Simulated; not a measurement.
**W_Al (0) in a 80-atom cell of Al2O3 (R-3c)**

One charge state (0) of a substitutional impurity in Al2O3 (R-3c), run in a cell of 80 host atoms with 1 Al taken out and 1 W put in.

Program: an electronic-structure code. Level of theory: plane-wave PAW DFT, PBEsol; relaxation and single points of a defect supercell. Results are calculated unless marked as measured.

### Step 1. The structure

The cell holds 80 atoms: 31 Al, 1 W and 48 O. Its edges and angles: a = 10.278 Å, b = 10.278 Å, c = 10.278 Å, α = 55.3°, β = 55.3°, γ = 55.3°. It derives from Al2O3 (space group R-3c). Nearest the centre at fractional (0.426, 0.426, 0.426): W2 at 0.00 Å, O49 at 1.86 Å, O20 at 1.86 Å, O26 at 1.86 Å, O47 at 1.97 Å, O25 at 1.97 Å, O18 at 1.97 Å, Al1 at 2.66 Å.

Known beforehand: the electronic dielectric constant, (3.29, 3.29, 3.26), and the static one, (9.66, 9.66, 11.75), from a response run on this crystal (DFPT, PBEsol) at that run's own cell.

The cell's shortest repeat is 9.5 Å.

The total moment is held at 1 μB.

### Step 2. Relaxation, PBEsol

Each atom starts 0.05 Å or so off its site in a random direction: a symmetric start keeps its symmetry, and would miss off-centre moves and Jahn–Teller distortions. Forces are taken at one point at (¼, ¼, ¼). The electron count is odd, so at least one spin is unpaired; this run locks the moment at 1 μB.

Input file q0_M1.relax/input.yaml:

```yaml
crystal:
  lattice:
    - [4.77330533, 2.75586912, 8.67524507]
    - [-4.77330533, 2.75586912, 8.67524507]
    - [0.0, -5.51173823, 8.67524507]
  atoms:
    - { symbol: Al, position: [0.3239766, 0.3239766, 0.3239766] }
    - { symbol: W, position: [0.4260234, 0.4260234, 0.4260234], spin: 1.0 }
    - { symbol: Al, position: [0.0739766, 0.0739766, 0.0739766] }
    - { symbol: Al, position: [0.1760234, 0.1760234, 0.1760234] }
    - { symbol: O, position: [0.22208415, 0.02791585, 0.375] }
    - { symbol: O, position: [0.47208415, 0.125, 0.27791585] }
    - { symbol: O, position: [0.02791585, 0.375, 0.22208415] }
    - { symbol: O, position: [0.375, 0.22208415, 0.02791585] }
    - { symbol: O, position: [0.125, 0.27791585, 0.47208415] }
    - { symbol: O, position: [0.27791585, 0.47208415, 0.125] }
    - { symbol: Al, position: [0.3239766, 0.3239766, 0.8239766] }
    - { symbol: Al, position: [0.4260234, 0.4260234, 0.9260234] }
    - { symbol: Al, position: [0.0739766, 0.0739766, 0.5739766] }
    - { symbol: Al, position: [0.1760234, 0.1760234, 0.6760234] }
    - { symbol: O, position: [0.22208415, 0.02791585, 0.875] }
    - { symbol: O, position: [0.47208415, 0.125, 0.77791585] }
    - { symbol: O, position: [0.02791585, 0.375, 0.72208415] }
    - { symbol: O, position: [0.375, 0.22208415, 0.52791585] }
    - { symbol: O, position: [0.125, 0.27791585, 0.97208415] }
    - { symbol: O, position: [0.27791585, 0.47208415, 0.625] }
    - { symbol: Al, position: [0.3239766, 0.8239766, 0.3239766] }
    - { symbol: Al, position: [0.4260234, 0.9260234, 0.4260234] }
    - { symbol: Al, position: [0.0739766, 0.5739766, 0.0739766] }
    - { symbol: Al, position: [0.1760234, 0.6760234, 0.1760234] }
    - { symbol: O, position: [0.22208415, 0.52791585, 0.375] }
    - { symbol: O, position: [0.47208415, 0.625, 0.27791585] }
    - { symbol: O, position: [0.02791585, 0.875, 0.22208415] }
    - { symbol: O, position: [0.375, 0.72208415, 0.02791585] }
    - { symbol: O, position: [0.125, 0.77791585, 0.47208415] }
    - { symbol: O, position: [0.27791585, 0.97208415, 0.125] }
    - { symbol: Al, position: [0.3239766, 0.8239766, 0.8239766] }
    - { symbol: Al, position: [0.4260234, 0.9260234, 0.9260234] }
    - { symbol: Al, position: [0.0739766, 0.5739766, 0.5739766] }
    - { symbol: Al, position: [0.1760234, 0.6760234, 0.6760234] }
    - { symbol: O, position: [0.22208415, 0.52791585, 0.875] }
    - { symbol: O, position: [0.47208415, 0.625, 0.77791585] }
    - { symbol: O, position: [0.02791585, 0.875, 0.72208415] }
    - { symbol: O, position: [0.375, 0.72208415, 0.52791585] }
    - { symbol: O, position: [0.125, 0.77791585, 0.97208415] }
    - { symbol: O, position: [0.27791585, 0.97208415, 0.625] }
    - { symbol: Al, position: [0.8239766, 0.3239766, 0.3239766] }
    - { symbol: Al, position: [0.9260234, 0.4260234, 0.4260234] }
    - { symbol: Al, position: [0.5739766, 0.0739766, 0.0739766] }
    - { symbol: Al, position: [0.6760234, 0.1760234, 0.1760234] }
    - { symbol: O, position: [0.72208415, 0.02791585, 0.375] }
    - { symbol: O, position: [0.97208415, 0.125, 0.27791585] }
    - { symbol: O, position: [0.52791585, 0.375, 0.22208415] }
    - { symbol: O, position: [0.875, 0.22208415, 0.02791585] }
    - { symbol: O, position: [0.625, 0.27791585, 0.47208415] }
    - { symbol: O, position: [0.77791585, 0.47208415, 0.125] }
    - { symbol: Al, position: [0.8239766, 0.3239766, 0.8239766] }
    - { symbol: Al, position: [0.9260234, 0.4260234, 0.9260234] }
    - { symbol: Al, position: [0.5739766, 0.0739766, 0.5739766] }
    - { symbol: Al, position: [0.6760234, 0.1760234, 0.6760234] }
    - { symbol: O, position: [0.72208415, 0.02791585, 0.875] }
    - { symbol: O, position: [0.97208415, 0.125, 0.77791585] }
    - { symbol: O, position: [0.52791585, 0.375, 0.72208415] }
    - { symbol: O, position: [0.875, 0.22208415, 0.52791585] }
    - { symbol: O, position: [0.625, 0.27791585, 0.97208415] }
    - { symbol: O, position: [0.77791585, 0.47208415, 0.625] }
    - { symbol: Al, position: [0.8239766, 0.8239766, 0.3239766] }
    - { symbol: Al, position: [0.9260234, 0.9260234, 0.4260234] }
    - { symbol: Al, position: [0.5739766, 0.5739766, 0.0739766] }
    - { symbol: Al, position: [0.6760234, 0.6760234, 0.1760234] }
    - { symbol: O, position: [0.72208415, 0.52791585, 0.375] }
    - { symbol: O, position: [0.97208415, 0.625, 0.27791585] }
    - { symbol: O, position: [0.52791585, 0.875, 0.22208415] }
    - { symbol: O, position: [0.875, 0.72208415, 0.02791585] }
    - { symbol: O, position: [0.625, 0.77791585, 0.47208415] }
    - { symbol: O, position: [0.77791585, 0.97208415, 0.125] }
    - { symbol: Al, position: [0.8239766, 0.8239766, 0.8239766] }
    - { symbol: Al, position: [0.9260234, 0.9260234, 0.9260234] }
    - { symbol: Al, position: [0.5739766, 0.5739766, 0.5739766] }
    - { symbol: Al, position: [0.6760234, 0.6760234, 0.6760234] }
    - { symbol: O, position: [0.72208415, 0.52791585, 0.875] }
    - { symbol: O, position: [0.97208415, 0.625, 0.77791585] }
    - { symbol: O, position: [0.52791585, 0.875, 0.72208415] }
    - { symbol: O, position: [0.875, 0.72208415, 0.52791585] }
    - { symbol: O, position: [0.625, 0.77791585, 0.97208415] }
    - { symbol: O, position: [0.77791585, 0.97208415, 0.625] }
  host:
    repeats: [2, 2, 2]
    atoms:
      - { symbol: Al, position: [0.6479532, 0.6479532, 0.6479532] }
      - { symbol: Al, position: [0.8520468, 0.8520468, 0.8520468] }
      # ... 8 more atoms of the perfect host
basis:
  ecutwfc: 420
  xc_grid: 2
hamiltonian:
  xc: pbesol
  pseudopotentials: { kind: paw, paw: { folder: soft_1 }, xc_functional: pbe }
kpoints:
  mp_grid: { grid: [1, 1, 1], shift: [0.25, 0.25, 0.25] }
magnetization:
  spin_polarized: true
  initial_magnetization: 1
  spin_locking: { lock_magnetization: hard }
scf:
  occupations: { method: fixed }
  max_iter: 60
output:
  forces: true
  charged_corrections:
    epsilon: [3.29, 3.29, 3.26]
    static_epsilon: [9.66, 9.66, 11.75]
    defect_position: [0.426023, 0.426023, 0.426023]
relax:
  f_tol: 0.02
  max_steps: 80
  random_displacement: { amplitude: 0.05, seed: 4984 }
checkpoint:
  write: "../q0_M1.relax.run"
  compress: false
  write_wavefunctions: true
  write_every: 100000
```

The run is started by

```sh
> dft run input.yaml --threads 4 --pin off --max-ram 15073MiB --backend cpu --events-out ev --progress --plain --runs-dir out
```

Numbers of over 12 decimals in the logs are rounded to 6 here.

The program printed:

```text
[... repeated set-up lines and file paths are left out, and long positions are rounded to six places ...]
Engine: dft, aarch64-unknown-linux-gnu
Pseudopotentials: kind: paw
Pseudopotential: Al, paw, valence charge 3, recommended cutoff 420 eV (normal), soft_1/Al.paw
Pseudopotential: W, paw, valence charge 14, recommended cutoff 420 eV (normal), soft_1/W.paw
Pseudopotential: O, paw, valence charge 6, recommended cutoff 420 eV (normal), soft_1/O.paw
Functional definition: PBEsol
  exchange = pbesol_x
  correlation = pbesol_c
Crystal: 80 atoms, lattice volume = 684.717 Å³
Basis set: ecut = 420 eV, 13355 PW (Γ), exchange–correlation on 144×144×144 points (8 copies of the dense FFT grid, shifted against one another)
Bands: 278, of which v1, the nominal top of the filled ones, is band 198 counted from 1 (197 counted from 0)
Symmetry: 1 space group operations
k-points: 1
Non-local potential: Al, projectors of the file, l = 0: 2, l = 1: 2, l = 2: 1
Non-local potential: W, projectors of the file, l = 0: 3, l = 1: 2, l = 2: 2, l = 3: 1
Non-local potential: O, projectors of the file, l = 0: 2, l = 1: 2, l = 2: 1
PAW form: soft (Blöchl's): semilocal exchange-correlation on the pseudo side does not see the compensation charge
PAW frozen core: Al, regenerated for the run's functional, and the local potential with it (the file was generated under x = pbe(κ = 0.804, μ = 0.219515), c = pbe(β = 0.066725))
PAW frozen core: W, regenerated for the run's functional, and the local potential with it (the file was generated under x = pbe(κ = 0.804, μ = 0.219515), c = pbe(β = 0.066725))
PAW frozen core: O, regenerated for the run's functional, and the local potential with it (the file was generated under x = pbe(κ = 0.804, μ = 0.219515), c = pbe(β = 0.066725))
PAW one-centre angular grid: Al, 110 points (default); XC on 64 Gauss nodes
PAW one-centre angular grid: W, 590 points (default); XC on 64 Gauss nodes
PAW one-centre angular grid: O, 110 points (default); XC on 64 Gauss nodes
Initial density: superposition of atomic densities (chi_scale 0.1, normalization cell, long waves kept (reshape's long-wave potential 0.08 eV rms))
Starting moments: Σ|m| = 1 μB on 1 of 80 sites
Initial wavefunctions: pseudopotential atomic-orbital guess
Functional: x = pbesol(κ = 0.804, μ = 0.123457), c = pbesol(β = 0.046)
SCF iter   1: F=—  HF=-53577.866441 eV  |F-HF|=—  |Δ(HF+E_count)|=         —  Δρ=6.00e-2 (↑6.00e-2 ↓6.00e-2)  dr2=9.24e1  dr2_m=2.55e-1  M=1.000 μB ∫|m|=1.045 μB  β_m=0.30  ethr=3.10e-3  ⟨swp⟩=5.0  Hψ=1673  notcnv=0  defer=156
preconditioner: auto → Resta (q_TF=auto, 2.489 Å⁻¹)  ε∞=3.4  [insulator: Δε(μ)=0.049 eV  Ē_g=18.139 eV  n_scr=174 (ndim 8)  ℏωp=27.9 eV  f_vac=0.000  ε∞_Penn≈3.4]
spin=Collinear: Resta preconditioning applied to the charge; magnetization (m = ρ↑ − ρ↓) channel mixes plain (no charge-response kernel on spin).
SCF iter   2: F=—  HF=-53558.145171 eV  |F-HF|=—  |Δ(HF+E_count)|=    1.97e1  Δρ=3.08e-2 (↑3.08e-2 ↓3.08e-2)  dr2=2.45e1  dr2_m=1.38e-1  M=1.000 μB ∫|m|=1.102 μB  β_m=0.43  ethr=3.10e-3  ⟨swp⟩=2.0  Hψ=929  notcnv=0  defer=155
SCF iter   3: F=—  HF=-53552.854670 eV  |F-HF|=—  |Δ(HF+E_count)|=    5.29e0  Δρ=1.82e-2 (↑1.82e-2 ↓1.82e-2)  dr2=4.73e0  dr2_m=2.45e-2  M=1.000 μB ∫|m|=1.085 μB  β_m=0.43  ethr=3.10e-3  ⟨swp⟩=3.0  Hψ=810  notcnv=0  defer=156
SCF iter   4: F=—  HF=-53551.954224 eV  |F-HF|=—  |Δ(HF+E_count)|=   9.00e-1  Δρ=1.16e-2 (↑1.16e-2 ↓1.11e-2)  dr2=1.73e0  dr2_m=1.65e-2  M=1.000 μB ∫|m|=1.225 μB  β_m=0.72  ethr=1.20e-3  ⟨swp⟩=2.0  Hψ=580  notcnv=0  defer=156
SCF iter   5: F=—  HF=-53552.011220 eV  |F-HF|=—  |Δ(HF+E_count)|=   5.70e-2  Δρ=1.04e-2 (↑1.04e-2 ↓1.00e-2)  dr2=1.29e0  dr2_m=4.50e-2  M=1.000 μB ∫|m|=1.592 μB  β_m=0.60  ethr=4.38e-4  ⟨swp⟩=3.0  Hψ=805  notcnv=0  defer=157
SCF iter   6: F=—  HF=-53551.882718 eV  |F-HF|=—  |Δ(HF+E_count)|=   1.29e-1  Δρ=6.39e-3 (↑6.39e-3 ↓6.28e-3)  dr2=4.27e-1  dr2_m=5.99e-2  M=1.000 μB ∫|m|=1.781 μB  β_m=0.76  ethr=3.27e-4  ⟨swp⟩=2.0  Hψ=578  notcnv=0  defer=157
SCF iter   7: F=—  HF=-53551.893321 eV  |F-HF|=—  |Δ(HF+E_count)|=   1.06e-2  Δρ=7.26e-3 (↑7.26e-3 ↓5.89e-3)  dr2=3.60e-1  dr2_m=1.19e-1  M=1.000 μB ∫|m|=1.876 μB  β_m=0.63  ethr=1.08e-4  ⟨swp⟩=4.5  Hψ=813  notcnv=0  defer=157
SCF iter   8: F=—  HF=-53551.908543 eV  |F-HF|=—  |Δ(HF+E_count)|=   1.52e-2  Δρ=3.83e-3 (↑3.83e-3 ↓3.00e-3)  dr2=1.16e-1  dr2_m=2.38e-2  M=1.000 μB ∫|m|=1.863 μB  β_m=0.81  ethr=9.12e-5  ⟨swp⟩=3.0  Hψ=890  notcnv=0  defer=157
SCF iter   9: F=—  HF=-53551.899911 eV  |F-HF|=—  |Δ(HF+E_count)|=   8.63e-3  Δρ=1.15e-3 (↑1.15e-3 ↓7.86e-4)  dr2=9.08e-3  dr2_m=2.07e-3  M=1.000 μB ∫|m|=1.867 μB  β_m=0.91  ethr=2.93e-5  ⟨swp⟩=3.0  Hψ=806  notcnv=0  defer=157
SCF iter  10: F=—  HF=-53551.909849 eV  |F-HF|=—  |Δ(HF+E_count)|=   9.94e-3  Δρ=1.28e-3 (↑1.12e-3 ↓1.28e-3)  dr2=1.67e-2  dr2_m=2.13e-3  M=1.000 μB ∫|m|=1.896 μB  β_m=0.91  ethr=2.30e-6  ⟨swp⟩=3.0  Hψ=962  notcnv=0  defer=157
SCF iter  11: F=—  HF=-53551.917168 eV  |F-HF|=—  |Δ(HF+E_count)|=   7.32e-3  Δρ=1.04e-3 (↑1.04e-3 ↓8.57e-4)  dr2=8.02e-3  dr2_m=2.24e-3  M=1.000 μB ∫|m|=1.926 μB  β_m=0.95  ethr=2.30e-6  ⟨swp⟩=3.0  Hψ=894  notcnv=0  defer=157
SCF iter  12: F=—  HF=-53551.922396 eV  |F-HF|=—  |Δ(HF+E_count)|=   5.23e-3  Δρ=9.99e-4 (↑9.99e-4 ↓8.60e-4)  dr2=8.72e-3  dr2_m=1.66e-3  M=1.000 μB ∫|m|=1.940 μB  β_m=0.98  ethr=2.03e-6  ⟨swp⟩=3.0  Hψ=809  notcnv=0  defer=157
SCF iter  13: F=—  HF=-53551.920261 eV  |F-HF|=—  |Δ(HF+E_count)|=   2.14e-3  Δρ=4.84e-4 (↑4.61e-4 ↓4.84e-4)  dr2=1.51e-3  dr2_m=8.50e-4  M=1.000 μB ∫|m|=1.925 μB  β_m=0.39  ethr=2.03e-6  ⟨swp⟩=3.0  Hψ=807  notcnv=0  defer=157
SCF iter  14: F=—  HF=-53551.923381 eV  |F-HF|=—  |Δ(HF+E_count)|=   3.12e-3  Δρ=2.63e-4 (↑2.58e-4 ↓2.63e-4)  dr2=6.20e-4  dr2_m=1.63e-4  M=1.000 μB ∫|m|=1.934 μB  β_m=0.75  ethr=3.83e-7  ⟨swp⟩=3.0  Hψ=895  notcnv=0  defer=157
SCF iter  15: F=—  HF=-53551.923270 eV  |F-HF|=—  |Δ(HF+E_count)|=   1.11e-4  Δρ=3.30e-4 (↑2.67e-4 ↓3.30e-4)  dr2=1.02e-4  dr2_m=5.42e-4  M=1.000 μB ∫|m|=1.937 μB  β_m=0.88  ethr=1.57e-7  ⟨swp⟩=4.0  Hψ=1201  notcnv=0  defer=157
SCF iter  16: F=—  HF=-53551.922736 eV  |F-HF|=—  |Δ(HF+E_count)|=   5.35e-4  Δρ=3.16e-4 (↑2.84e-4 ↓3.16e-4)  dr2=7.03e-5  dr2_m=5.45e-4  M=1.000 μB ∫|m|=1.928 μB  β_m=0.66  ethr=2.58e-8  ⟨swp⟩=4.5  Hψ=1205  notcnv=0  defer=157
SCF iter  17: F=—  HF=-53551.923610 eV  |F-HF|=—  |Δ(HF+E_count)|=   8.74e-4  Δρ=1.70e-4 (↑1.53e-4 ↓1.70e-4)  dr2=1.81e-5  dr2_m=1.58e-4  M=1.000 μB ∫|m|=1.931 μB  β_m=0.74  ethr=1.78e-8  ⟨swp⟩=3.5  Hψ=1272  notcnv=0  defer=157
SCF iter  18: F=—  HF=-53551.923907 eV  |F-HF|=—  |Δ(HF+E_count)|=   2.97e-4  Δρ=8.14e-5 (↑7.36e-5 ↓8.14e-5)  dr2=4.08e-6  dr2_m=3.67e-5  M=1.000 μB ∫|m|=1.932 μB  β_m=0.86  ethr=2.53e-9  ⟨swp⟩=6.0  Hψ=1758  notcnv=0
SCF iter  19: F=—  HF=-53551.923988 eV  |F-HF|=—  |Δ(HF+E_count)|=   8.12e-5  Δρ=4.07e-5 (↑3.42e-5 ↓4.07e-5)  dr2=4.97e-6  dr2_m=7.24e-6  M=1.000 μB ∫|m|=1.933 μB  β_m=0.87  ethr=1.03e-9  ⟨swp⟩=6.0  Hψ=1759  notcnv=0
SCF iter  20: F=—  HF=-53551.923999 eV  |F-HF|=—  |Δ(HF+E_count)|=   1.08e-5  Δρ=2.22e-5 (↑1.86e-5 ↓2.22e-5)  dr2=8.28e-7  dr2_m=2.36e-6  M=1.000 μB ∫|m|=1.933 μB  β_m=0.94  ethr=1.03e-9  ⟨swp⟩=4.0  Hψ=1357  notcnv=0
SCF iter  21: F=—  HF=-53551.924004 eV  |F-HF|=—  |Δ(HF+E_count)|=   4.82e-6  Δρ=1.72e-5 (↑1.37e-5 ↓1.72e-5)  dr2=5.37e-7  dr2_m=1.33e-6  M=1.000 μB ∫|m|=1.933 μB  β_m=0.97  ethr=2.10e-10  ⟨swp⟩=5.0  Hψ=1581  notcnv=0
SCF iter  22: F=-53551.924007 eV  HF=-53551.924008 eV  |F-HF|=1.87e-7  |Δ(HF+E_count)|=   3.62e-6  Δρ=7.18e-6 (↑6.23e-6 ↓7.18e-6)  dr2=4.23e-7  dr2_m=1.57e-7  M=1.000 μB ∫|m|=1.933 μB  ethr=1.36e-10  ⟨swp⟩=4.0  Hψ=1357  notcnv=0
SCF 1 converged in 22 iterations: F = -53551.924007 eV  dr2 = 4.23e-7
  greatest PAW one-centre occupation: 0.999 electrons in one spin orbital (limit 2), on the W atom at site 1 (counted from 0), in its partial waves of l = 0
relax step   1: F+E_penalty+E_count = -53551.92400732 eV  Δ(F+E_penalty+E_count) = +0.000e0 eV  max|allowed force component| = 6.505e0 eV/Å  Δτ_max = 0.0000 Å  (22 SCF iters, dr2 threshold 1.00e-5 eV, accepted)
[... the SCF cycles and remarks between the steps are left out from here to the last step ...]
relax step   2: F+E_penalty+E_count = -53555.19675391 eV  Δ(F+E_penalty+E_count) = -3.273e0 eV  max|allowed force component| = 1.832e0 eV/Å  Δτ_max = 0.1389 Å  (6 SCF iters, dr2 threshold 1.00e-4 eV, accepted)
relax step   3: F+E_penalty+E_count = -53556.30425032 eV  Δ(F+E_penalty+E_count) = -1.107e0 eV  max|allowed force component| = 2.526e-1 eV/Å  Δτ_max = 0.0850 Å  (6 SCF iters, dr2 threshold 1.00e-4 eV, accepted)
relax step   4: F+E_penalty+E_count = -53556.31683320 eV  Δ(F+E_penalty+E_count) = -1.258e-2 eV  max|allowed force component| = 8.693e-2 eV/Å  Δτ_max = 0.0131 Å  (9 SCF iters, dr2 threshold 3.99e-6 eV, accepted)
relax step   5: F+E_penalty+E_count = -53556.31813659 eV  Δ(F+E_penalty+E_count) = -1.303e-3 eV  max|allowed force component| = 3.564e-3 eV/Å  Δτ_max = 0.0038 Å  (9 SCF iters, dr2 threshold 4.72e-7 eV, accepted)
iter 1 solved again at ethr=1.69e-12 eV; its pass at ethr=3.10e-3 eV (dr2=6.68e-9 eV) is discarded
SCF iter   1: F=—  HF=-53556.318137 eV  |F-HF|=—  |Δ(HF+E_count)|=         —  Δρ=6.54e-7 (↑6.42e-7 ↓6.54e-7)  dr2=6.77e-9  dr2_m=5.51e-10  M=1.000 μB ∫|m|=1.942 μB  β_m=0.30  ethr=1.69e-12  ⟨swp⟩=2.0  Hψ=1404  notcnv=0  defer=152
SCF iter   2: F=-53556.318137 eV  HF=-53556.318137 eV  |F-HF|=2.76e-10  |Δ(HF+E_count)|=   1.08e-9  Δρ=3.65e-7 (↑3.55e-7 ↓3.65e-7)  dr2=1.21e-9  dr2_m=5.06e-10  M=1.000 μB ∫|m|=1.942 μB  ethr=1.69e-12  ⟨swp⟩=2.0  Hψ=959  notcnv=0
SCF 6 converged in 2 iterations: F = -53556.318137 eV  dr2 = 1.21e-9
relax step   6: F+E_penalty+E_count = -53556.31813659 eV  Δ(F+E_penalty+E_count) = -3.580e-9 eV  max|allowed force component| = 3.562e-3 eV/Å  Δτ_max = 0.0000 Å  (2 SCF iters, accepted)
NSCF: frozen V_eff on 1 k-points
the band table was solved once a step of the walk had ended and its energy, with any forces and stress, was formed, with the checks that follow a solve (2855 applications of the Hamiltonian). They found nothing against the state; [...]
SCF converged after 2 iterations
Magnetization: 1.0000 μB (198.0000 up, 197.0000 down)
Absolute magnetization: 1.9848 μB (∫|ρ↑−ρ↓|, with the PAW one-centre terms)
Spin contamination: 1.0022 ħ² per cell (⟨S²⟩ above its minimum at these occupations)
Per-site moments (μB) at R_I (Å): [(-0.000752013, 0.761483), (0.442391, 0.836946), (-0.000203565, 0.766668), [... 77 left out ...]
Free energy (F): -53556.318137 eV
Harris-Foulkes:  -53556.318137 eV  (|F-HF|=2.76e-10)
Internal energy: -53556.318137 eV  (E = F + TS)
E sigma→0 (E₀):  -53556.318137 eV
Fermi energy:    12.251107 (↑ 11.927763, ↓ 12.251107) eV
--- Per-component energies (eV) ---
  E_band       = 317.775892
  E_kinetic    = 9504.691071
  E_local      = -16853.389532  (includes V_loc(G=0)·N_el)
  E_nonlocal   = 2800.004905
  E_hartree    = 6436.858499
  E_xc         = -4909.411522
  E_vxc        = -5617.259429  (∫ρ·V_xc dr)
  E_paw        = -30176.662127  (= ΣΔE_a)
  E_vpaw       = -2390.025902  (= ΣTr[D̂ρ^β])
  E_aug_tail   = 0.038235  (compensation charges beyond the density's cutoff)
  E_ewald      = -20360.956654
  E_core_change = 2.508989  (= ΣΔE_core)
  E_smearing   = -0.000000  (= −TS)
  E_closure    = 0.000000  (closes the sum)
  Σ components = -53556.318137   (vs F -53556.318137, Δ=0.00e0)
--- Forces (eV/Å), atoms counted from 1 ---
  atom   1  Al     0.00059174    -0.00015995    -0.00262216
  atom   2  W      0.00038060    -0.00098386     0.00232655
  [... 15 atoms left out ...]
  atom  18  O     -0.00115701    -0.00057594    -0.00035472
  [... 1 atom left out ...]
  atom  20  O      0.00000410     0.00117763     0.00118186
  [... 4 atoms left out ...]
  atom  25  O     -0.00067633    -0.00040692    -0.00173920
  atom  26  O      0.00066062     0.00092987     0.00189821
  [... 20 atoms left out ...]
  atom  47  O     -0.00021369     0.00140541    -0.00025580
  [... 1 atom left out ...]
  atom  49  O      0.00026305    -0.00074175     0.00174171
  [... 3 atoms left out ...]
  atom  53  Al     0.00202174    -0.00093977    -0.00297998
  [... 9 atoms left out ...]
  atom  63  Al    -0.00093062     0.00291280    -0.00135782
  [... 17 atoms left out ...]
  max |Σ_I F_I| component: 4.22e-6 eV/Å
--- Band table (eV) ---
  k-point 0 ↑: bands = ["-62.6682", "-27.3318", "-27.3316", "-26.8647", [... 270 left out ...] "20.7845", "20.8958", "20.8986", "21.0124"]
  k-point 0 ↓: bands = ["-62.3068", "-26.9210", "-26.5846", "-26.5844", [... 270 left out ...] "20.7961", "20.8986", "20.9239", "21.0157"]
--- Relaxed structure (6 steps of the walk, 6 accepted, 0 SCFs on fresh bases) ---
  F+E_penalty+E_count = -53556.31813659 eV   max|allowed force component| = 3.562e-3 eV/Å
  atoms:
    - { symbol: Al, position: [0.322830, 0.321822, 0.323006] }
    - { symbol: W, position: [0.426234, 0.425239, 0.426433] }
    [... 15 atoms left out ...]
    - { symbol: O, position: [0.376479, 0.207354, 0.533652] }
    [... 1 atom left out ...]
    - { symbol: O, position: [0.261801, 0.473536, 0.644107] }
    [... 4 atoms left out ...]
    - { symbol: O, position: [0.208366, 0.532477, 0.376658] }
    - { symbol: O, position: [0.474530, 0.642908, 0.262001] }
    [... 20 atoms left out ...]
    - { symbol: O, position: [0.533462, 0.375452, 0.208567] }
    [... 1 atom left out ...]
    - { symbol: O, position: [0.643908, 0.260813, 0.474725] }
    [... 3 atoms left out ...]
    - { symbol: Al, position: [0.578213, 0.066969, 0.577148] }
    [... 9 atoms left out ...]
    - { symbol: Al, position: [0.576962, 0.577188, 0.068167] }
    [... 17 atoms left out ...]
```

Elapsed: 2.6 min, on 4 threads of Arm Neoverse V1, shared host; peak memory 2.3 GiB.

(Part 1 of 2 ends here.)

[Logs are printed without paths, hosts, clocks, repeated set-up lines and the standing remarks that a program may print on its own settings, such as how far it seeks lower states.]

[Hosts, paths, dates, database ids (printed as entryN), source tags and the programs' standing remarks are cut or masked in the printed files.]

[A defect's name tells the site on which it was built; relaxed atoms can leave that site.]

[For some hosts the program warned that the k-mesh of the response run may be too coarse for force constants and the static dielectric constant; such warnings are not shown here.]
